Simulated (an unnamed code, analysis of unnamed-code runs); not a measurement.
**monolayer CdPS3 with V_S (site 1)**

Question: what does V_S (site 1) cost in monolayer CdPS3, which spin state does it take, and where do its states lie against the vacuum level? Model: a cell of 40 host atoms with 1 S taken out, with vacuum above and below.

Method: plane-wave PAW DFT, PBE; supercells relaxed in a periodic cell with vacuum, the primitive cell and the final single points with the Coulomb interaction cut along the normal, in the unnamed code.

### 1. The structure

The cell holds 39 atoms: 8 Cd, 8 P and 23 S. Its edges and angles: a = 12.590 Å, b = 12.590 Å, c = 34.000 Å, α = 90.0°, β = 90.0°, γ = 120.0°. It derives from CdPS3 (CdPS3 monolayer (from C2/m)), repeated 2×2×1. Vacuum lies along c. Nearest the centre at fractional (0.344, 0.344, 0.550): P32 at 2.05 Å, Cd1 at 2.76 Å, Cd2 at 2.76 Å, S24 at 3.40 Å, S16 at 3.40 Å, P33 at 3.45 Å, S5 at 3.76 Å, S6 at 3.76 Å.

As a file:

```xyz
39
Lattice="12.5899 0.0009 0.0000 -6.2938 10.9038 0.0000 0.0000 0.0000 34.0000" Properties=species:S:1:pos:R:3
Cd   -0.0002    3.6354   17.0000
Cd    3.1485    1.8174   17.0000
P    -0.0003   -0.0005   18.1276
P     0.0005    0.0009   15.8724
S    -1.1837    5.4510   18.7050
S     5.3126    1.7002   18.7050
S    -2.1643    3.7526   15.2950
S     0.9828    1.7022   15.2972
S     4.3320    0.0018   15.2950
Cd   -3.1471    9.0873   17.0000
Cd    0.0016    7.2693   17.0000
P    -3.1472    5.4515   18.1276
P    -3.1464    5.4528   15.8724
S    -4.3306   10.9029   18.7050
S    -0.9814    9.2025   18.7028
S     2.1657    7.1521   18.7050
S    -5.3112    9.2045   15.2950
S    -2.1641    7.1541   15.2972
S     1.1851    5.4538   15.2950
Cd    6.2947    3.6358   17.0000
Cd    9.4435    1.8179   17.0000
P     6.2947    0.0000   18.1276
P     6.2955    0.0013   15.8724
S     5.1113    5.4514   18.7050
S     8.4604    3.7510   18.7028
S    11.6075    1.7006   18.7050
S     4.1307    3.7531   15.2950
S     7.2778    1.7027   15.2972
S    10.6269    0.0023   15.2950
Cd    3.1478    9.0878   17.0000
Cd    6.2966    7.2698   17.0000
P     3.1478    5.4519   18.1276
P     3.1486    5.4533   15.8724
S     1.9644   10.9033   18.7050
S     5.3135    9.2030   18.7028
S     8.4606    7.1526   18.7050
S     0.9838    9.2050   15.2950
S     4.1309    7.1546   15.2972
S     7.4800    5.4542   15.2950
```

The cell's shortest repeat is 12.6 Å.

### 2. The perfect sheet

One layer is cut from the bulk crystal and relaxed, atoms and in-plane cell, with the Coulomb interaction cut along the normal so that the layer doesn't feel its images.

cell/input.yaml reads:

```yaml
crystal:
  lattice:
    - [6.25337, 0.0, 0.0]
    - [-3.126493, 5.415687, 0.0]
    - [0.0, 0.0, 27.381099]
  atoms:
    - { symbol: Cd, position: [0.3330523, 0.667027, 0.5] }
    - { symbol: Cd, position: [0.667027, 0.3330523, 0.5] }
    - { symbol: P, position: [0.0, 0.0, 0.5408714] }
    - { symbol: P, position: [7.93e-05, 7.93e-05, 0.4591286] }
    - { symbol: S, position: [0.3106366, 0.9997647, 0.5617415] }
    - { symbol: S, position: [0.6886563, 0.6886563, 0.5614165] }
    - { symbol: S, position: [0.9997647, 0.3106366, 0.5617415] }
    - { symbol: S, position: [0.0003146, 0.6894427, 0.4382585] }
    - { symbol: S, position: [0.311423, 0.311423, 0.4385835] }
    - { symbol: S, position: [0.6894427, 0.0003146, 0.4382585] }
  periodic: [true, true, false]
basis:
  ecutwfc: 420
  xc_grid: 2
hamiltonian:
  xc: pbe
kpoints:
  mp_grid: { grid: [6, 6, 1] }
scf:
  occupations: { method: fermi_dirac, width: 0.02 }
  max_iter: 100
relax:
  f_tol: 0.005
  max_steps: 60
  cell: {}
output:
  forces: true
checkpoint:
  write: "../cell.run"
  compress: false
  write_wavefunctions: false
  write_every: 100000
```

Run with:

```sh
> dft run input.yaml --threads 4 --pin off --max-ram 15073MiB --backend cpu --events-out ev --progress --plain --runs-dir out
```

Numbers of over 12 decimals in the logs are rounded to 6 here.

The log of the run:

```text
[... repeated set-up lines and file paths are left out, and long positions are rounded to six places ...]
Warning: crystal.periodic: the lattice vector that does not repeat stood 0.000° off the slab's normal, 27.381 Å along it as the deck builds it. [...]
crystal.periodic: the lattice vector that does not repeat stood 0.000° off the slab's normal, 27.381 Å along it as the deck builds it. [...]
Engine: dft, aarch64-unknown-linux-gnu
Pseudopotentials: kind: paw
Pseudopotential: Cd, paw, valence charge 20, recommended cutoff 420 eV (normal), Cd.paw
Pseudopotential: P, paw, valence charge 5, recommended cutoff 420 eV (normal), P.paw
Pseudopotential: S, paw, valence charge 6, recommended cutoff 420 eV (normal), S.paw
Functional definition: PBE
  parameter kappa = 0.804
  parameter beta = 0.066725
  exchange = pbe_x(kappa = kappa, mu = beta*pi^2/3)
  correlation = pbe_c(beta = beta)
Crystal: 10 atoms, lattice volume = 1035.028 Å³
Basis set: ecut = 420 eV, 20251 PW (Γ), exchange–correlation on 90×90×432 points (8 copies of the dense FFT grid, shifted against one another)
Bands: 53, of which v1, the nominal top of the filled ones, is band 43 counted from 1 (42 counted from 0)
Symmetry: 4 space group operations
Space group: C2/m (ITA 12), of the structure as read, at distance tolerance 1.0e-4 Å
k-points: 13 of 36
Non-local potential: Cd, projectors of the file, l = 0: 3, l = 1: 2, l = 2: 2, l = 3: 1
Non-local potential: P, projectors of the file, l = 0: 2, l = 1: 2, l = 2: 2
Non-local potential: S, projectors of the file, l = 0: 2, l = 1: 2, l = 2: 2
PAW form: soft (Blöchl's): semilocal exchange-correlation on the pseudo side does not see the compensation charge
PAW one-centre angular grid: Cd, 590 points (default); XC on 64 Gauss nodes
PAW one-centre angular grid: P, 110 points (default); XC on 64 Gauss nodes
PAW one-centre angular grid: S, 110 points (default); XC on 64 Gauss nodes
Initial density: superposition of atomic densities (neutral atoms: chi_scale 0, normalization atom), corrected by the library's trained network
Initial wavefunctions: pseudopotential atomic-orbital guess
Functional: x = pbe(κ = 0.804, μ = 0.219515), c = pbe(β = 0.066725)
SCF iter   1: F=—  HF=-23436.768653 eV  |F-HF|=—  |Δ(HF+E_count)|=         —  Δρ=5.39e-4  dr2=2.36e-3  ethr=1.77e-3  ⟨swp⟩=16.9  Hψ=4617  notcnv=0  defer=1
preconditioner: auto → Resta (q_TF=auto, 1.802 Å⁻¹)  ε∞=1.9  [insulator: Δε(μ)=1.961 eV  Ē_g=10.356 eV  σ=0.020 eV  W_gap=1.00  n_scr=94 (ndim 8)  ℏωp=9.7 eV  f_vac=0.765  D(μ)=0.00/eV (n_scr^D=0)  ε∞_Penn≈1.9  vacuum switching on, ρ_ref=7.8e-3 e/Å³]
[...]
basis re-selected at this cell: Δ(F+E_penalty+E_count) = -4.456e-4 eV, ΔP = +0.000 N/m vs the last step (what re-selecting the basis moved, of the pressure what is left beyond the Pulay correction that the steps carried, after the strain that the cell walked [...]
SCF converged after 6 iterations
Free energy (F): -23436.805306 eV
Harris-Foulkes:  -23436.805306 eV  (|F-HF|=6.01e-9)
Internal energy: -23436.805306 eV  (E = F + TS)
E sigma→0 (E₀):  -23436.805306 eV
Fermi energy:    -5.262193 eV
--- Per-component energies (eV) ---
  E_band       = -2123.562144
  E_kinetic    = 1792.011303
  E_local      = -129051.175321  (includes V_loc(G=0)·N_el)
  E_nonlocal   = 306.326555
  E_hartree    = 63522.445928
  E_xc         = -1057.772475
  E_vxc        = -1087.345124  (∫ρ·V_xc dr)
  E_paw        = -12908.787241  (= ΣΔE_a)
  E_vpaw       = -1128.271798  (= ΣTr[D̂ρ^β])
  E_aug_tail   = 0.000045  (compensation charges beyond the density's cutoff)
  E_ewald      = 53960.145900
  E_smearing   = -0.000000  (= −TS)
  E_closure    = 0.000000  (closes the sum)
  Σ components = -23436.805306   (vs F -23436.805306, Δ=0.00e0)
--- Forces (eV/Å), atoms counted from 1 ---
  atom   1  Cd     0.00002814    -0.00001625     0.00000000
  atom   2  Cd    -0.00002814     0.00001625     0.00000000
  atom   3  P     -0.00053789    -0.00093161     0.00439812
  atom   4  P      0.00053789     0.00093161    -0.00439812
  atom   5  S      0.00112409     0.00113812    -0.00100351
  atom   6  S      0.00052456     0.00090852     0.00081463
  atom   7  S      0.00042365     0.00154254    -0.00100351
  atom   8  S     -0.00042365    -0.00154254     0.00100351
  atom   9  S     -0.00052456    -0.00090852    -0.00081463
  atom  10  S     -0.00112409    -0.00113812     0.00100351
  max |Σ_I F_I| component: 0.00e0 eV/Å
--- 2D stress c σ (N/m, compression-positive) ---
        0.004003      -0.002918       0.000000
       -0.002918       0.000634      -0.000000
        0.000000      -0.000000       0.000000
  P = ½ c Tr σ = 0.0023 N/m
--- Relaxed structure (5 steps of the walk, 5 accepted, 1 SCFs on fresh bases) ---
  F+E_penalty+E_count = -23436.80530588 eV   max|allowed force component| = 4.398e-3 eV/Å   (the final SCF, on the basis selected at the relaxed cell)
  cell:  # Å, volume = 1048.9240 Å³
    - [6.294948, 0.000446492, 0]
    - [-3.146894, 5.451920, 0]
    - [0, 0, 30.562200]
  atoms:
    - { symbol: Cd, position: [0.333297, 0.666783, 0.447957] }
    - { symbol: Cd, position: [0.666783, 0.333297, 0.447957] }
    - { symbol: P, position: [-8.583847384443632e-5, -8.583847384443636e-5, 0.484852] }
    - { symbol: P, position: [0.000165, 0.000165, 0.411062] }
    - { symbol: S, position: [0.311770, 0.999798, 0.503746] }
    - { symbol: S, position: [0.687883, 0.687883, 0.503674] }
    - { symbol: S, position: [0.999798, 0.311770, 0.503746] }
    - { symbol: S, position: [0.000281, 0.688310, 0.392168] }
    - { symbol: S, position: [0.312196, 0.312196, 0.392240] }
    - { symbol: S, position: [0.688310, 0.000281, 0.392168] }
```

Elapsed: 63 s, on 4 threads of Arm Neoverse V2, shared host; peak memory 1.9 GiB; 4 min of CPU time.

The in-plane vectors went from 6.253 and 6.253 Å, as in the bulk, to 6.295 and 6.295 Å; the layer is 3.41 Å thick between its outer atoms.

### 3. Does the sheet stay flat and symmetric?

The defect-free supercell is relaxed from atoms displaced by 0.08 Å at random. A buckling or a charge-density wave of the sheet itself would otherwise be counted to the defect.

pristine.relax/input.yaml reads:

```yaml
crystal:
  lattice:
    - [12.5898961276, 0.0008929833, 0.0]
    - [-6.2937881486, 10.9038395092, 0.0]
    - [0.0, 0.0, 15.0]
  atoms:
    - { symbol: Cd, position: [0.1666482745, 0.3333913755, 0.5] }
    - { symbol: Cd, position: [0.3333913755, 0.1666482745, 0.5] }
    - { symbol: P, position: [-4.29192e-05, -4.29192e-05, 0.5751726562] }
    - { symbol: P, position: [8.25692e-05, 8.25692e-05, 0.4248273438] }
[... 30 atom lines left out ...]
    - { symbol: S, position: [0.6558848927, 0.9998989497, 0.6136697083] }
    - { symbol: S, position: [0.8439415999, 0.8439415999, 0.6135227722] }
    - { symbol: S, position: [0.9998989497, 0.6558848927, 0.6136697083] }
    - { symbol: S, position: [0.5001407003, 0.8441547573, 0.3863302917] }
    - { symbol: S, position: [0.6560980501, 0.6560980501, 0.3864772278] }
    - { symbol: S, position: [0.8441547573, 0.5001407003, 0.3863302917] }
basis:
  ecutwfc: 420
  xc_grid: 2
hamiltonian:
  xc: pbe
kpoints:
  mp_grid: { grid: [1, 1, 1] }
scf:
  occupations: { method: fermi_dirac, width: 0.01 }
  max_iter: 100
output:
  forces: true
relax:
  f_tol: 0.015
  max_steps: 100
  random_displacement: { amplitude: 0.08, seed: 9315 }
```

The log of the run:

```text
[...]
Crystal: 40 atoms, lattice volume = 2059.257 Å³
Basis set: ecut = 420 eV, 40191 PW (Γ), exchange–correlation on 180×180×216 points (8 copies of the dense FFT grid, shifted against one another)
Bands: 212, of which v1, the nominal top of the filled ones, is band 172 counted from 1 (171 counted from 0)
Symmetry: 1 space group operations
k-points: 1
[...]
SCF iter   1: F=—  HF=-93745.040341 eV  |F-HF|=—  |Δ(HF+E_count)|=         —  Δρ=1.05e-3  dr2=3.13e-2  ethr=1.77e-3  ⟨swp⟩=9.0  Hψ=1100  notcnv=0  defer=21
[...]
SCF iter   6: F=-93745.036017 eV  HF=-93745.036016 eV  |F-HF|=1.39e-6  |Δ(HF+E_count)|=   3.94e-6  Δρ=5.80e-6  dr2=9.75e-7  ethr=1.64e-9  ⟨swp⟩=5.0  Hψ=670  notcnv=0
SCF 1 converged in 6 iterations: F = -93745.036017 eV  dr2 = 9.75e-7
[...]
- { symbol: Cd, position: [0.166499, 0.833111, 0.500479] }
    - { symbol: Cd, position: [0.333012, 0.666420, 0.500009] }
    - { symbol: P, position: [-0.000245, 0.499704, 0.575608] }
    - { symbol: P, position: [-0.000350, 0.499732, 0.424877] }
    - { symbol: S, position: [0.156236, 1.000080, 0.613814] }
    - { symbol: S, position: [0.343613, 0.843429, 0.613908] }
[...]
- { symbol: Cd, position: [0.666430, 0.333072, 0.500442] }
    - { symbol: Cd, position: [0.833096, 0.166324, 0.500248] }
    - { symbol: P, position: [0.499783, -0.000317, 0.575683] }
    - { symbol: P, position: [0.499803, -0.000229, 0.424952] }
[...]
- { symbol: Cd, position: [0.666502, 0.833043, 0.500213] }
    - { symbol: Cd, position: [0.833219, 0.666513, 0.500145] }
    - { symbol: P, position: [0.499810, 0.499847, 0.575419] }
    - { symbol: P, position: [0.499876, 0.499820, 0.424688] }
[...]
- { symbol: S, position: [0.999737, 0.655880, 0.613947] }
    - { symbol: S, position: [0.499856, 0.843629, 0.386586] }
    - { symbol: S, position: [0.656063, 0.656012, 0.386444] }
    - { symbol: S, position: [0.843398, 0.499676, 0.386685] }
[key lines of the parts left out:]
SCF converged after 7 iterations
Free energy (F): -93746.693552 eV
Fermi energy:    -0.093196 eV
```

It took 37 s on 4 threads; peak memory 1.8 GiB.

At the zone centre alone the symmetric supercell lies within 14 meV an atom of the primitive cell's dense mesh.

It ends 0.002 eV below the symmetric cell, so the symmetric sheet is kept as the host.

### 4. Band edges against the vacuum level

With the interaction cut along the normal, the potential far from the sheet is the zero of energy, so band edges and defect states of different cells share one scale, as long as a cell has no dipole along the normal.

host/input.yaml reads:

```yaml
crystal:
  lattice:
    - [6.2949480638, 0.0004464916, 0.0]
    - [-3.1468940743, 5.4519197546, 0.0]
    - [0.0, 0.0, 34.0]
  atoms:
    - { symbol: Cd, position: [0.333296549, 0.666782751, 0.5] }
    - { symbol: Cd, position: [0.666782751, 0.333296549, 0.5] }
    - { symbol: P, position: [-8.58385e-05, -8.58385e-05, 0.5331644072] }
    - { symbol: P, position: [0.0001651385, 0.0001651385, 0.4668355928] }
    - { symbol: S, position: [0.3117697854, 0.9997978994, 0.5501484007] }
    - { symbol: S, position: [0.6878831997, 0.6878831997, 0.5500835759] }
    - { symbol: S, position: [0.9997978994, 0.3117697854, 0.5501484007] }
    - { symbol: S, position: [0.0002814006, 0.6883095146, 0.4498515993] }
    - { symbol: S, position: [0.3121961003, 0.3121961003, 0.4499164241] }
    - { symbol: S, position: [0.6883095146, 0.0002814006, 0.4498515993] }
  periodic: [true, true, false]
basis:
  ecutwfc: 420
  xc_grid: 2
hamiltonian:
  xc: pbe
kpoints:
  mp_grid: { grid: [2, 2, 1] }
  band_path: { path: [VBM, CBM], npoints: 1 }
scf:
  occupations: { method: fixed }
  max_iter: 100
output:
  forces: true
  eigenvalues: true
  write_potential: true
  volumetric_format: npy
```

The log of the run:

```text
[...]
Crystal: 10 atoms, lattice volume = 1166.913 Å³
Basis set: ecut = 420 eV, 22841 PW (Γ), exchange–correlation on 90×90×480 points (8 copies of the dense FFT grid, shifted against one another)
Bands: 53, of which v1, the nominal top of the filled ones, is band 43 counted from 1 (42 counted from 0)
Symmetry: 4 space group operations
[...]
k-points: 3 of 4
[...]
SCF iter   1: F=—  HF=-23436.672248 eV  |F-HF|=—  |Δ(HF+E_count)|=         —  Δρ=6.60e-4  dr2=5.93e-3  ethr=1.77e-3  ⟨swp⟩=7.3  Hψ=796  notcnv=0  defer=20
[...]
SCF iter   7: F=-23436.672918 eV  HF=-23436.672918 eV  |F-HF|=1.75e-8  |Δ(HF+E_count)|=   9.56e-9  Δρ=6.83e-7  dr2=6.73e-9  ethr=1.16e-10  ⟨swp⟩=37.0  Hψ=2077  notcnv=0
SCF 1 converged in 7 iterations: F = -23436.672918 eV  dr2 = 6.73e-9
[...]
NSCF: frozen V_eff on 13 k-points
[...]
SCF converged after 7 iterations
Free energy (F): -23436.672918 eV
[...]
Internal energy: -23436.672918 eV  (E = F + TS)
E sigma→0 (E₀):  -23436.672918 eV
Fermi energy:    -6.369456 eV
[...]
--- Forces (eV/Å), atoms counted from 1 ---
  atom   1  Cd    -0.00011215     0.00006475     0.00000000
  atom   2  Cd     0.00011215    -0.00006475     0.00000000
  atom   3  P     -0.00052340    -0.00090652     0.04059052
  atom   4  P      0.00052340     0.00090652    -0.04059052
  atom   5  S      0.04223953     0.00100830    -0.00039500
  atom   6  S     -0.02008293    -0.03478323     0.00102680
  atom   7  S     -0.02024523     0.03708537    -0.00039500
  atom   8  S      0.02024523    -0.03708537     0.00039500
  atom   9  S      0.02008293     0.03478323    -0.00102680
  atom  10  S     -0.04223953    -0.00100830     0.00039500
  max |Σ_I F_I| component: 3.47e-18 eV/Å
--- Band table (eV) ---
[...]
[... further k-points left out ...]
  ° read free of the cell's end (the report's vacuum.weakly_bound_levels)
```

It took 29 s on 4 threads; peak memory 1.7 GiB.

The column dr2 measures how far the density is from self-consistency, as an energy; F and HF (Harris–Foulkes) agree once it is small.

The band edges were searched for over the zone, on the density of this mesh. The valence top lies 6.20 eV and the conduction bottom 4.31 eV below the vacuum level: a gap of 1.88 eV.

(Part 1 of 3 ends here.)

[Logs are printed without paths, hosts, clocks, repeated set-up lines and the standing remarks that a program may print on its own settings, such as how far it seeks lower states.]

[Hosts, paths, dates, database ids (printed as entryN), source tags and the programs' standing remarks are cut or masked in the printed files.]

[Maps of the electrostatic potential energy from the unnamed code leave out the sawtooth potential of an applied field or a dipole correction, so their vacuum need not be flat.]
